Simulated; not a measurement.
# Angle-resolved view of the (110) face of CsCl-type CsI (12-atom slab)

How far below the vacuum do the levels of the (110) face of CsCl-type CsI (12-atom slab) lie, and where along the normal do they sit? Spin–orbit coupling is left out of the bands unless a step names it.

Main program and level: unnamed code; DFT, PBE, plane-wave PAW, default files, scalar-relativistic, in the first sound run; inputs show where later runs differ.

This is a report of a sequence of runs, with most program output left out.

## 1. The starting structure

The structure is cubic, space group Pm-3m (No. 221). The conventional cell has a = 4.567 Å, b = 4.567 Å, c = 4.567 Å, α = 90.00°, β = 90.00°, γ = 90.00°. Nearest to Cs lie 8 I at 3.95 Å. Nearest to I lie 8 Cs at 3.95 Å. Farther neighbours and most contacts between anions are not listed.

## 2. The crystal that the slab is cut from

The crystal itself, as given and without relaxation, is the reference for what the surface changes.

Input file input.yaml:

```yaml
crystal:
  lattice:
    - [4.5667, 0.0, 0.0]
    - [0.0, 4.5667, 0.0]
    - [0.0, 0.0, 4.5667]
  atoms:
    - { symbol: Cs, position: [0.0, 0.0, 0.0] }
    - { symbol: I, position: [0.5, 0.5, 0.5] }
kpoints:
  mp_grid: { grid: [6, 6, 6] }
scf:
  occupations: { method: fermi_dirac, width: 0.02 }
  n_extra_bands: 12
hamiltonian:
  xc: pbe
  pseudopotentials: { kind: paw }
output:
  forces: true
  stress: true
  dos:
    projected: true
    de: 0.05
    e_range: [-30, 12]
    nscf_kmesh: { grid: [10, 10, 10] }
```

On the command line:

```sh
dft run input.yaml --threads 4 --pin off --max-ram 14336MiB --backend cpu --events-out ev --progress --plain --runs-dir out
```

It took 2.8 s on 4 threads of Arm Neoverse V1, shared host; peak memory 0.39 GiB; 8.4 s of CPU time.

This step gave:

| Property | Result |
| --- | --- |
| free energy | -13186.7391 eV |
| Fermi energy | 5.940 eV |
| symmetry operations | 48 |
| pressure | 0.7536 GPa |
| gap on the k-mesh | 3.890 eV |
| zero of energy | valence-band maximum |
| share of occupied states in no projected shell | 0.0048 of the occupied states in the window |

The spectra weight each projected shell by its atomic cross section (Dirac–Hartree–Slater) and angular factor, for unpolarised light with the analyser at 54.7° from the beam. Broadening, on top of any smearing of the DOS itself: a Gaussian of 0.45 eV and a Lorentzian of 0.2 eV plus 0.08 times the binding energy (full widths), Fermi edge at 77 K. Curves are cut 10 eV under the photon energy, above any shell that the free atom's threshold puts out of reach, or at the lower edge of the window: 9.5 eV at 21.2 eV, 21.9 eV at 100 eV, 21.9 eV at 1486.7 eV, 21.9 eV at 5950 eV and 21.9 eV at 9251.7 eV. Dipole terms alone, which is rough above 3 keV; no background, satellites or final-state effects.

Share of each shell in the spectrum's area (%), by photon energy:

```csv
shell,21.2 eV,100 eV,1486.7 eV,5950 eV,9251.7 eV
Cs 5s,0.0,19.3,15.5,19.9,23.0
Cs 5p,68.4,39.4,43.8,39.7,36.7
I 5s,0.0,15.9,12.0,15.3,17.5
I 5p,31.5,25.1,28.5,24.8,22.5
```

Cross sections used, in Mb an electron:

| shell | 21.2 eV | 100 eV | 1486.7 eV | 5950 eV | 9251.7 eV |
| --- | --- | --- | --- | --- | --- |
| Cs 5s | - | 0.057 | 0.0013 | 9.3e-5 | 3.8e-5 |
| Cs 5p | 4.1 | 0.037 | 0.0011 | 6.0e-5 | 1.9e-5 |
| I 5s | - | 0.046 | 9.6e-4 | 7.1e-5 | 2.8e-5 |
| I 5p | 1.9 | 0.024 | 7.5e-4 | 3.8e-5 | 1.2e-5 |

## 3. Relaxation

System of this step: CsI. The cell holds 12 atoms: 6 Cs and 6 I. Cell: a = 4.567 Å, b = 6.458 Å, c = 30.146 Å, α = 90.0°, β = 90.0°, γ = 90.0°. It derives from CsI. How the cell was made: stoichiometric; both faces alike. Regions: L1, 2 atoms (1 I and 1 Cs); L2, 2 atoms (1 I and 1 Cs); L3, 2 atoms (1 Cs and 1 I); rest, 6 atoms (3 Cs and 3 I). Vacuum lies along c.

Levels and vacuum steps follow bond lengths, so the atoms are relaxed first. 4 atoms are held to stand for the bulk.

Input file input.yaml:

```yaml
crystal:
  lattice:
    - [4.5667, 0.0, 0.0]
    - [0.0, 6.4582890753, 0.0]
    - [0.0, 0.0, 30.1457226882]
  atoms:
    - { symbol: Cs, position: [1.0, 0.0, 0.767794587] }
    - { symbol: I, position: [0.5, 0.5, 0.767794587] }
    - { symbol: Cs, position: [1.0, 0.5, 0.660676752] }
    - { symbol: I, position: [0.5, 0.0, 0.660676752] }
    - { symbol: Cs, position: [1.0, 0.0, 0.553558917] }
    - { symbol: I, position: [0.5, 0.5, 0.553558917] }
    - { symbol: Cs, position: [1.0, 0.5, 0.446441083] }
    - { symbol: I, position: [0.5, 0.0, 0.446441083] }
    - { symbol: Cs, position: [1.0, 0.0, 0.339323248] }
    - { symbol: I, position: [0.5, 0.5, 0.339323248] }
    - { symbol: Cs, position: [1.0, 0.5, 0.232205413] }
    - { symbol: I, position: [0.5, 0.0, 0.232205413] }
kpoints:
  mp_grid: { grid: [6, 4, 1] }
scf:
  occupations: { method: fermi_dirac, width: 0.02 }
  n_extra_bands: 11
hamiltonian:
  xc: pbe
  pseudopotentials: { kind: paw }
output:
  forces: true
  write_potential: true
  volumetric_format: []
relax:
  f_tol: 0.03
  max_steps: 45
  constraints: [{ sites: [4, 5, 6, 7] }]
```

Elapsed: 55 s, on 4 threads; peak memory 2.4 GiB.

The steps of the relaxation:

| step | energy less that of the first step (eV) | largest force component (eV/Å) |
| --- | --- | --- |
| 1 | 0.0000 | 0.0920 |
| 2 | -0.0168 | 0.0494 |
| 3 | -0.0281 | 0.0199 |

The run keeps the 8 symmetry operations that it works with, so distortions that break them were not tested.

The atoms that moved most (Å):

```
atom     dx     dy      dz  length
  I2  0.000  0.000   0.228   0.228
 I12  0.000  0.000  -0.228   0.228
 Cs3  0.000  0.000   0.152   0.152
 Cs9  0.000  0.000  -0.152   0.152
 Cs1  0.000  0.000   0.149   0.149
Cs11  0.000  0.000  -0.149   0.149
  I4  0.000  0.000   0.114   0.114
 I10  0.000  0.000  -0.114   0.114
```

This step gave:

```yaml
free_energy: -79120.1059 eV
fermi_energy: 2.685 eV
symmetry_operations: 8
gap_on_the_k_mesh: 3.412 eV
ionisation_potential_upper_face: 4.911 eV
upper_vacuum_level_less_the_lowest_empty_level_kohn_sham_affinity: 1.499 eV
ionisation_potential_lower_face: 4.911 eV
```

The relaxation ends 2.3 meV an atom lower, with a largest force component of 0.020 eV/Å on the free atoms.

## 4. Layer-resolved bands, DOS and potential

This is the main run. States are solved along the surface zone's path and weighed by where they lie along the normal, since photoemission sees the top layers.

Input file input.yaml:

```yaml
crystal:
  lattice:
    - [4.5667, 0.0, 0.0]
    - [0.0, 6.4582890753, 0.0]
    - [0.0, 0.0, 30.1457226882]
  atoms:
    - { symbol: Cs, position: [1.0, 0.0, 0.7727358509] }
    - { symbol: I, position: [0.5, 0.5, 0.7753648218] }
    - { symbol: Cs, position: [1.0, 0.5, 0.6657304588] }
    - { symbol: I, position: [0.5, 0.0, 0.6644615884] }
    - { symbol: Cs, position: [1.0, 0.0, 0.553558917] }
    - { symbol: I, position: [0.5, 0.5, 0.553558917] }
    - { symbol: Cs, position: [1.0, 0.5, 0.446441083] }
    - { symbol: I, position: [0.5, 0.0, 0.446441083] }
    - { symbol: Cs, position: [1.0, 0.0, 0.3342695412] }
    - { symbol: I, position: [0.5, 0.5, 0.3355384116] }
    - { symbol: Cs, position: [1.0, 0.5, 0.2272641491] }
    - { symbol: I, position: [0.5, 0.0, 0.2246351782] }
kpoints:
  mp_grid: { grid: [6, 4, 1] }
scf:
  occupations: { method: fermi_dirac, width: 0.02 }
  n_extra_bands: 30
hamiltonian:
  xc: pbe
  pseudopotentials: { kind: paw }
output:
  forces: true
  write_potential: true
  volumetric_format: []
  dos:
    projected: true
    de: 0.05
    e_range: [-30, 12]
    method: { smearing: { sigma: 0.12, scheme: gaussian } }
  eigenstates:
    kpoints:
      - [0.5, 0.0, 0.0]
      - [0.45, 0.0, 0.0]
      - [0.4, 0.0, 0.0]
      - [0.35, 0.0, 0.0]
      - [0.3, 0.0, 0.0]
      - [0.25, 0.0, 0.0]
      # [... 28 more points ...]
      - [0.5, 0.125, 0.0]
      - [0.5, 0.0625, 0.0]
    e_range: [-8.0, 6.0]
    unfold:
      supercell_matrix: [[1, 0, 0], [0, 1, 0], [0, 0, 1]]
      layers:
        axis: 3
        edges: [0.094227, 0.280766, 0.443868, 0.556132, 0.719233, 0.908052]
```

It took 1.8 min on 4 threads; peak memory 3.4 GiB.

This step gave:

| Item | Value |
| --- | --- |
| share of occupied states in no projected shell | 0.0047 of the occupied states in the window |

A(k,E), total over k along the path and E. Zero: valence-band maximum.

Ten even steps from '0' (0.0 eV⁻¹) to '9' (18.2 eV⁻¹), each cell a mean:
```
6576744344443456666766532322111247876
5555577654555433455556689876667887555
5567864322112244543357754566766555555
5432256454444445567776556544445444445
0002223566556654422212122243343321000
0000001222222211000000000000000000000
0000000000100000000000000000000000000
0000000000000000000000000000000000000
0000000000000000000000000000000000000
0000000000000000000000000000000000000
0000000000000000000000000000000000000
0000000001111111100000000000000000000
3333446777777788888897654555554444433
5667898766655543333335689999998776665
6653310000001123333333211011222344466
0000000000000000000000000000000000000
0000000000000000000000000000000000000
0000000000000000000000000000000000000
0000000000000000000000000000000000000
0000000000000000000000000000000000000
0000000000000000000000000000000000000
0000000000000000000000000000000000000
```
Columns: k along the path (Å⁻¹) from 0 to 2.35 (not evenly spaced); rows upwards: E (eV) from -5.99 to 7.04.

A(k,E), top over k along the path and E. Zero: valence-band maximum.

Ten even steps from '_' (0.00 eV⁻¹) to '@' (3.34 eV⁻¹), each cell a mean:
```
++++****##==----++++++++++++****++****##**++==--..--::::......::==##%%**++
==========%%%%**++==++++++==------==========++##@@##****++****####**--====
++++##%%##==--==--::::::::--++++++==----==******++****##########******++++
####==::::++++--====++++==----==++**######**++**%%##********##**********##
____..----==::==++++====++++====++====++--==--==--::==----==--::..________
____________--------::--------::__________________________________________
__________________......__________________________________________________
__________________________________________________________________________
__________________________________________________________________________
__________________________________________________________________________
__________________________________________________________________________
________________..::----::::::::::::::..__________________________________
====--==++##%%@@%%####********##########@@%%%%%%****########****++++======
%%%%%%%%%%##====--------========----====--====++##****########**%%##%%%%%%
::::..________________________......::........____________________....::::
__________________________________________________________________________
__________________________________________________________________________
__________________________________________________________________________
__________________________________________________________________________
__________________________________________________________________________
__________________________________________________________________________
__________________________________________________________________________
```
Columns: k along the path (Å⁻¹) from 0 to 2.35 (not evenly spaced); rows upwards: E (eV) from -5.99 to 7.04.

A(k,E), middle over k along the path and E. Zero: valence-band maximum.

Ten even steps from '0' (0.00 eV⁻¹) to '9' (3.38 eV⁻¹), each cell a mean:
```
5456544333222334544557520100000135655
4445555444433323445555567766566887544
5566664211001123222245653444554333345
2211245454443345556664444444444323322
0000113455456553210000001222222221000
0000000002221000000000000000000000000
0000000000000000000000000000000000000
0000000000000000000000000000000000000
0000000000000000000000000000000000000
0000000000000000000000000000000000000
0000000000000000000000000000000000000
0000000000000000000000000000000000000
3333334678777888877797433444443334333
3446899776665443333334799999998754443
8764410000001233333333322111222366688
0000000000000000000000000000000000000
0000000000000000000000000000000000000
0000000000000000000000000000000000000
0000000000000000000000000000000000000
0000000000000000000000000000000000000
0000000000000000000000000000000000000
0000000000000000000000000000000000000
```
Columns: k along the path (Å⁻¹) from 0 to 2.35 (not evenly spaced); rows upwards: E (eV) from -5.99 to 7.04.

Peaks of A(k,E) at the labelled points: for each region the eleven nearest the zero at most, each over 6 % of that point's highest, and the highest may be left out; weight and spread sum the levels within three half widths or 0.3 eV, so near peaks share levels. Peaks of the spectral function, the first 40 of 132 rows:

| point | weight on | E (eV) | A (1/eV) | weight near the peak | rms spread of levels (eV) |
| --- | --- | --- | --- | --- | --- |
| X | total | -1.55 | 10.88 | 7 | 0.118 |
| X | total | -1.43 | 25.29 | 9 | 0.149 |
| X | total | -1.31 | 14.63 | 10 | 0.146 |
| X | total | -1.21 | 18.84 | 9 | 0.128 |
| X | total | -1.13 | 17.53 | 7 | 0.157 |
| X | total | -0.85 | 10.6 | 6 | 0.204 |
| X | total | -0.79 | 11.55 | 5 | 0.133 |
| X | total | -0.71 | 10.88 | 5 | 0.133 |
| X | total | -0.55 | 10.98 | 6 | 0.156 |
| X | total | -0.51 | 11.23 | 6 | 0.156 |
| X | total | -0.37 | 14.31 | 4 | 0.085 |
| X | top | -1.21 | 6.488 | 1.444 | 0.076 |
| X | top | -0.85 | 2.612 | 1.095 | 0.178 |
| X | top | -0.71 | 2.463 | 0.873 | 0.117 |
| X | top | -0.37 | 4.221 | 0.804 | 0.068 |
| X | top | 5.05 | 6.818 | 1.693 | 0.078 |
| X | top | 5.17 | 3.674 | 1.693 | 0.078 |
| X | top | 5.47 | 1.61 | 1.276 | 0.201 |
| X | top | 5.63 | 3.045 | 1.026 | 0.15 |
| X | top | 5.91 | 2.327 | 1.227 | 0.18 |
| X | top | 6.05 | 2.679 | 0.82 | 0.079 |
| X | top | 6.41 | 1.306 | 0.644 | 0.168 |
| X | middle | -1.69 | 2.042 | 1.665 | 0.1 |
| X | middle | -1.43 | 8.079 | 1.761 | 0.109 |
| X | middle | -1.11 | 2.116 | 0.821 | 0.198 |
| X | middle | -0.79 | 2.053 | 1.112 | 0.141 |
| X | middle | -0.51 | 3.336 | 1 | 0.121 |
| X | middle | 5.07 | 2.463 | 0.474 | 0.063 |
| X | middle | 5.47 | 2.163 | 1.171 | 0.121 |
| X | middle | 5.65 | 3.915 | 1.128 | 0.095 |
| X | middle | 6.05 | 1.916 | 0.509 | 0.064 |
| X | middle | 6.41 | 2.209 | 1.016 | 0.153 |
| X | middle | 6.57 | 3.682 | 1.039 | 0.121 |
| Γ | total | -1.15 | 13.15 | 5 | 0.092 |
| Γ | total | -1.05 | 15.14 | 7 | 0.149 |
| Γ | total | -0.95 | 11.11 | 7 | 0.149 |
| Γ | total | -0.79 | 15.25 | 8 | 0.202 |
| Γ | total | -0.59 | 16.51 | 10 | 0.169 |
| Γ | total | -0.37 | 26.19 | 9 | 0.112 |
| Γ | total | -0.01 | 13.79 | 4 | 0.139 |

The DOS has structure finer than the step of the table below, so its rows give means over 1 eV, whole bins alone (the curve runs from -22.8 to 6.44 eV). Peaks (eV: height): total -20.6: 31.9, -7.5: 64.8, -1.2: 31.1, -0.5: 37.6; Cs 5p -7.5: 63.4; I 5p -1.2: 28.7, -0.5: 36.8; I 5s -10.8: 25.7; Cs 6s -1.3: 1.75, 4.1: 2.68, 4.5: 5.84, 5.1: 4.20.

* holds the states left over by the projection beside any projected weight of its own. DOS against E, zero at the valence-band maximum; means over each step; values in states/eV/cell:

```
E (eV)   total    Cs 5p     I 5p     I 5s   Cs 6s   Cs 6p*  Cs 5s
   -22       0        0        0        0       0        0      0
   -21    10.5  0.00109   0.0291   6.8e-4   0.153        0   10.3
   -20    1.48   1.8e-4  0.00433   9.5e-5  0.0276        0   1.44
   -19       0        0        0        0       0        0      0
   -18       0        0        0        0       0        0      0
   -17       0        0        0        0       0        0      0
   -16       0        0        0        0       0        0      0
   -15       0        0        0        0       0        0      0
   -14       0        0        0        0       0        0      0
   -13       0        0        0        0       0        0      0
   -12       0        0        0        0       0        0      0
   -11    10.3    0.149  0.00749     9.68   0.450  0.00853      0
   -10    1.71   0.0194  0.00117     1.64  0.0416  0.00158      0
    -9       0        0        0        0       0        0      0
    -8    19.8     19.3    0.234    0.132  0.0702  0.00475      0
    -7    16.2     15.9    0.112   0.0866  0.0728  0.00415      0
    -6       0        0        0        0       0        0      0
    -5       0        0        0        0       0        0      0
    -4       0        0        0        0       0        0      0
    -3       0        0        0        0       0        0      0
    -2    1.06        0    0.892  0.00190   0.149   0.0210      0
    -1    26.3        0     24.6   0.0410   0.900    0.686      0
     0    8.68        0     8.51  0.00288  0.0307    0.139      0
     1       0        0        0        0       0        0      0
     2       0        0        0        0       0        0      0
     3  0.0943        0  0.00126   0.0107  0.0706   0.0118      0
     4    4.30        0    0.153    0.116    1.86     2.17      0
     5    19.5        0    0.416    0.185    3.54     15.3      0
```

This run's widths, added to any smearing of the DOS itself: Gaussian 0.6 eV, Lorentzian 0.2 eV plus 0.08 an eV of depth. Table of intensity by binding energy, zero at the valence-band maximum; values in % of the maximum within 13 eV:

| binding energy (eV) | 21.2 eV | 60 eV | 250 eV | 1486.7 eV | 8047.8 eV |
| --- | --- | --- | --- | --- | --- |
| -1 | 1.64 | 2.29 | 2.33 | 2.17 | 2.06 |
| 0 | 22.6 | 34.5 | 32.9 | 28.1 | 24.7 |
| 1 | 46.6 | 61.7 | 65.4 | 67.0 | 64.0 |
| 2 | 4.98 | 5.42 | 6.61 | 8.09 | 8.37 |
| 3 | 1.81 | 2.07 | 2.30 | 2.40 | 2.48 |
| 4 | 2.05 | 2.20 | 2.42 | 2.49 | 2.61 |
| 5 | 3.49 | 3.51 | 3.84 | 4.02 | 4.22 |
| 6 | 8.94 | 8.32 | 9.17 | 10.1 | 10.6 |
| 7 | 49.8 | 42.5 | 48.0 | 56.7 | 59.9 |
| 8 | 79.1 | 84.4 | 81.2 | 73.4 | 69.7 |
| 9 | 13.3 | 16.2 | 17.1 | 15.0 | 15.7 |
| 10 | - | 14.1 | 20.5 | 16.5 | 21.8 |
| 11 | - | 13.3 | 22.8 | 21.0 | 31.6 |
| 12 | - | 3.73 | 5.97 | 5.68 | 8.24 |
| 13 | - | 1.82 | 2.71 | 2.52 | 3.45 |
| 14 | - | 1.21 | 1.80 | 1.66 | 2.25 |
| 15 | - | 0.968 | 1.50 | 1.38 | 1.90 |
| 16 | - | 0.904 | 1.51 | 1.39 | 1.98 |
| 17 | - | 1.00 | 1.84 | 1.70 | 2.51 |
| 18 | - | 1.38 | 2.76 | 2.58 | 3.96 |
| 19 | - | 2.51 | 5.41 | 5.16 | 8.15 |
| 20 | - | 6.19 | 13.8 | 13.3 | 21.2 |
| 21 | - | 10.2 | 21.4 | 18.4 | 28.1 |
| 22 | - | 4.88 | 9.93 | 8.09 | 12.0 |

Maxima picked by a test of local sharpness, so broad peaks and shoulders can be missing; peaks within 0.45 eV of a curve's cut are left out. Valence peaks, by row:

```csv
photon energy (eV),binding energy (eV),height (% of the maximum within 13 eV),main shell,its share (%)
21.2,7.636,100,Cs 5p,99.52
21.2,0.6358,57.48,I 5p,99.14
60,20.89,10.34,Cs 5s,97.78
60,10.49,18.37,I 5s,80.92
60,7.736,100,Cs 5p,98.39
60,0.5858,82.93,I 5p,99.09
250,20.84,21.95,Cs 5s,98.74
250,10.59,29.65,I 5s,88.59
250,7.686,100,Cs 5p,97.58
250,0.6358,82.31,I 5p,98.86
1487,20.74,19.35,Cs 5s,98.61
1487,10.64,25.1,I 5s,87.46
1487,7.586,100,Cs 5p,97.86
1487,0.6858,76.62,I 5p,98.8
8048,20.69,30.03,Cs 5s,98.94
8048,10.69,36.6,I 5s,91.48
8048,7.536,100,Cs 5p,97.18
8048,0.6858,70.53,I 5p,98.43
```

From the valence-band maximum. The planar mean, electrostatic potential by z:

```csv
z (Å),"planar mean, electrostatic potential (eV)"
0,4.91
1,4.91
2,4.91
3,4.91
4,4.89
5,4.61
6,0.201
7,-2.41
8,3.05
9,2.52
10,-2.38
11,1.04
12,3.97
13,-2.00
14,-1.68
15,3.93
16,-0.822
17,-2.27
18,3.64
19,2.29
20,-2.35
21,1.38
22,3.58
23,-2.34
24,-0.960
25,4.46
26,4.88
27,4.91
28,4.91
29,4.91
30,4.91
```

Window up to 6.4 eV. Shell moments, by row:

| element | shell | occupied states an atom | centre of occupied part (eV) | rms width of occupied part (eV) | centre up to the window's top (eV) | rms width up to the window's top (eV) |
| --- | --- | --- | --- | --- | --- | --- |
| Cs | 5s | 1.964 | -20.7 | 0.1665 | -20.7 | 0.1665 |
| Cs | 6s | 0.3159 | -6.011 | 6.307 | 2.548 | 5.412 |
| Cs | 5p | 5.909 | -7.555 | 0.3041 | -7.555 | 0.3041 |
| Cs | 6p* | 0.1442 | -1.079 | 1.289 | 5.349 | 1.165 |
| I | 5s | 1.931 | -10.61 | 0.7627 | -10.16 | 2.685 |
| I | 5p | 5.736 | -0.9048 | 1.001 | -0.7596 | 1.36 |

The spectra weight each projected shell by its atomic cross section (Dirac–Hartree–Slater) and angular factor, for unpolarised light with the analyser at 45° from the beam. Broadening, on top of any smearing of the DOS itself: a Gaussian of 0.6 eV and a Lorentzian of 0.2 eV plus 0.08 times the binding energy (full widths), Fermi edge at 20 K. Each atom is damped by exp[−depth/(λ cos θ)], θ = 75° from the normal, λ from the universal curve. Curves are cut 10 eV under the photon energy, above any shell that the free atom's threshold puts out of reach, or at the lower edge of the window: 9.6 eV at 21.2 eV, 22.8 eV at 60 eV, 22.8 eV at 250 eV, 22.8 eV at 1486.7 eV and 22.8 eV at 8047.8 eV. A star in tables and legends marks shells that hold the states left over by the projection (0.5 % of the filled ones), a stand-in for orbitals that the files don't project on. Dipole terms alone, which is rough above 3 keV; no background, satellites or final-state effects.

Share of each shell in the spectrum's area (%), by photon energy:

```
shell  21.2 eV  60 eV  250 eV  1486.7 eV  8047.8 eV
Cs 5s      0.0    9.0    16.3       15.0       20.8
Cs 5p     68.2   49.5    42.0       44.2       39.0
 I 5s      0.0    8.8    13.3       11.7       15.9
 I 5p     31.8   32.5    28.2       28.9       24.1
```

(Continued in part 2 of 2.)

[Logs are printed without paths, hosts, clocks, repeated set-up lines and the standing remarks that a program may print on its own settings, such as how far it seeks lower states.]

[Hosts, paths, dates, database ids (printed as entryN), source tags and the programs' standing remarks are cut or masked in the printed files.]

[Maps of the electrostatic potential energy from the program leave out the sawtooth potential of an applied field or a dipole correction, so their vacuum need not be flat; work functions include it.]
